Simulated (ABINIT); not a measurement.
Two runs on SnS2 (Berndtite-2T).

The database entry behind the starting cell differs from later determinations by our own check (c about 0.5 % short), so it need not match the best structure at ambient conditions.

The structure is trigonal, space group P-3m1 (No. 164). Conventional cell: a = 3.639 Å, b = 3.639 Å, c = 5.868 Å, α = 90.00°, β = 90.00°, γ = 120.00°. Nearest to Sn lie 6 S at 2.56 Å. S has 3 Sn at 2.56 Å nearest. Farther neighbours and most contacts between anions are not listed.

```xyz
3
Lattice="3.6390 0.0000 0.0000 -1.8195 3.1515 0.0000 0.0000 0.0000 5.8680" Properties=species:S:1:pos:R:3 pbc="T T T"
Sn    0.0000    0.0000    0.0000
S     0.0000    2.1010    1.4670
S     1.8195    1.0505    4.4010
```

The cell and positions come from the Crystallography Open Database and are kept as given unless a step says otherwise.

The first (ABINIT, G0W0 on PBE, norm-conserving files, 3×3×2 mesh, 160 bands, screening to 130.6 eV, Godby-Needs plasmon pole) moved the gap on the mesh from 1.90 eV to 2.80 eV.

What gap does the second give (ABINIT, G0W0 on PBE, norm-conserving files, 3×3×2 mesh, 160 bands, screening to 130.6 eV, contour deformation)?

2.73 eV, that is −0.07 eV from the first. These two treatments agree here; that need not hold for other pole counts or grids.

A denser mesh or path gives a starting gap of 1.42 eV: the GW mesh misses a band edge, so its gaps are not the fundamental one.

The 3×3×2 mesh is coarse for this cell, which bears on the long-range parts of exchange and screening.

Wall times in the study that this comes from, which may hold more runs than are used here (ABINIT, PBE, SnS2, 3 atoms, cutoff 38 Ha), all on 4 MPI ranks of Arm Neoverse V1, shared host:

| run | k-mesh | bands | screening cutoff | frequencies | wall time |
| --- | --- | --- | --- | --- | --- |
| SCF | 6×6×4 | – | – | – | 31 s |
| states at fixed density | 3×3×2 | 176 | – | – | 72 s |
| screening | 3×3×2 | 160 | 4.8 Ha | plasmon pole | 37 s |
| G0W0 self-energy | 3×3×2 | 160 | 4.8 Ha | plasmon pole | 71 s |
| screening | 3×3×2 | 160 | 4.8 Ha | – | 2.5 min |
| G0W0 self-energy | 3×3×2 | 160 | 4.8 Ha | contour deformation | 49 s |

Each time is that of one step. Some steps read the files of earlier runs, which need not all be listed here.

[Paths, hosts, dates, memory and timing lines, banners, echoed tables and standing remarks are left out of the program output.]

[Logs are printed without paths, hosts, clocks, repeated set-up lines and the standing remarks that a program may print on its own settings, such as how far it seeks lower states.]

[Runs of the session that timed out or met a known fault of the program may be left out.]

[Hosts, paths, dates, database ids (printed as entryN), source tags and the programs' standing remarks are cut or masked in the printed files.]

[G0W0 gaps are taken among the corrected bands and points alone; a level outside them can change the order at an edge.]

[Where the unnamed code stands beside ABINIT at settings called matched, ABINIT's density can come from a denser mesh and the files from another edition; pairs whose starting gaps differed by over 0.03 eV were left out, so agreement reads better than it is.]
